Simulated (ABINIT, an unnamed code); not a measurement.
## Titanium: vibrational entropy S against temperature, fitted and tested on a withheld row

System: Titanium, 2 Ti in the cell, space group P6_3/mmc. Cell as run: a = 2.902, b = 2.902, c = 4.594 Å, angles 90.0, 90.0, 120.0°, 2 atoms.

Method: DFT PBEsol, scalar-relativistic, plane waves, PseudoDojo norm-conserving pseudopotentials (ABINIT 10.8.3). Settings shared by all rows: cutoff 38 Ha, 12×12×6 k-mesh, nonlocal form Legendre, Gaussian occupations, smearing width 0.01 Ha, 3×3×2 q-mesh, DOS mesh 18×18×10. These are harmonic frequencies at zero temperature: anharmonic shifts and linewidths and thermal expansion are left out. Electron-phonon sums were run after this but are left out, since no second program bore their λ out within 30 %; a λ that a log prints is not taken as a result. The q mesh stands for a supercell only 8.7 Å across, so branches between the solved wavevectors are rough. The cutoff lies under the value recommended for these files.

Harmonic thermodynamic functions per atom, summed over the density of states scaled to three modes an atom; melting is ignored.

Computed values, one withheld:

```csv
temperature (K),vibrational entropy S (J/mol-atom/K)
0,0.00
50,2.15
100,9.09
200,21.98
300,31.12
400,37.94
500,43.34
600,47.79
700,51.58
800,54.88
900,57.79
1000,?
```

Q: What vibrational entropy S should the row at temperature = 1000 K hold? Fit a suitable law to the other rows.

**Law.** At high temperature the harmonic entropy is S = 3R [ln(T/θ₀) + 1] + b/T², with kθ₀ the geometric mean of ħω, so S − 3R ln T is a straight line in 1/T² (3R = 24.943 J/(mol K), T in K). Only rows from 300 K up are used. In symbols, S − 3R ln T = c0 + c1 (10⁴/T²), with vibrational entropy S in J/mol-atom/K.

**Fit.** Least squares on 7 rows: the means are 0.0413953 for 10⁴/T² and -111.667 for S − 3R ln T; the sums about the means are Sxx = 0.00744136 and Sxy = 0.055283. So c1 = Sxy/Sxx = 7.4291 and c0 = -111.667 − c1 × 0.0413953 = -111.975.

```csv
temperature (K),10⁴/T²,S − 3R ln T,computed,fit,computed − fit
300,0.11111,-111.1517,31.12,31.122,-0.002
400,0.0625,-111.5075,37.94,37.937,0.003
500,0.04,-111.6735,43.34,43.336,0.004
600,0.027778,-111.7712,47.79,47.793,-0.003
700,0.020408,-111.8262,51.58,51.583,-0.003
800,0.015625,-111.8569,54.88,54.878,0.002
900,0.012346,-111.8849,57.79,57.792,-0.002
```

The intercept is 3R (1 − ln θ₀), so θ₀ = exp(1 − c0/3R) = 242 K, or 168 cm⁻¹.

**Prediction.** At temperature = 1000 K, 10⁴/T² = 0.01, the fit gives S − 3R ln T = -111.9007, so the law predicts 60.402 J/mol-atom/K. The computed value is 60.40 J/mol-atom/K, within one unit of its last digit of the prediction. The row lies beyond the fitted rows, so this is an extrapolation.

Wall times in the study that this comes from, which may hold more runs than are used here (ABINIT, PBEsol, Ti, 2 atoms, k-mesh 12×12×6, cutoff 38 Ha), on shared hosts:

| run | q-mesh | hardware | wall time |
| --- | --- | --- | --- |
| single point | – | 16 MPI ranks of Arm Neoverse V1 | 12 s |
| phonons by linear response | 3×3×2 | 16 MPI ranks of Arm Neoverse V1 | 19 min |
| phonon density of states | 3×3×2 | 1 thread of Arm Neoverse V1 | 0.67 s |

Each time is that of one step. Some steps read the files of earlier runs, which need not all be listed here.

[Host names and launcher messages were left out of these logs when they were recorded.]

[Logs are printed without paths, hosts, clocks, repeated set-up lines and the standing remarks that a program may print on its own settings, such as how far it seeks lower states.]

[Hosts, paths, dates, database ids (printed as entryN), source tags and the programs' standing remarks are cut or masked in the printed files.]
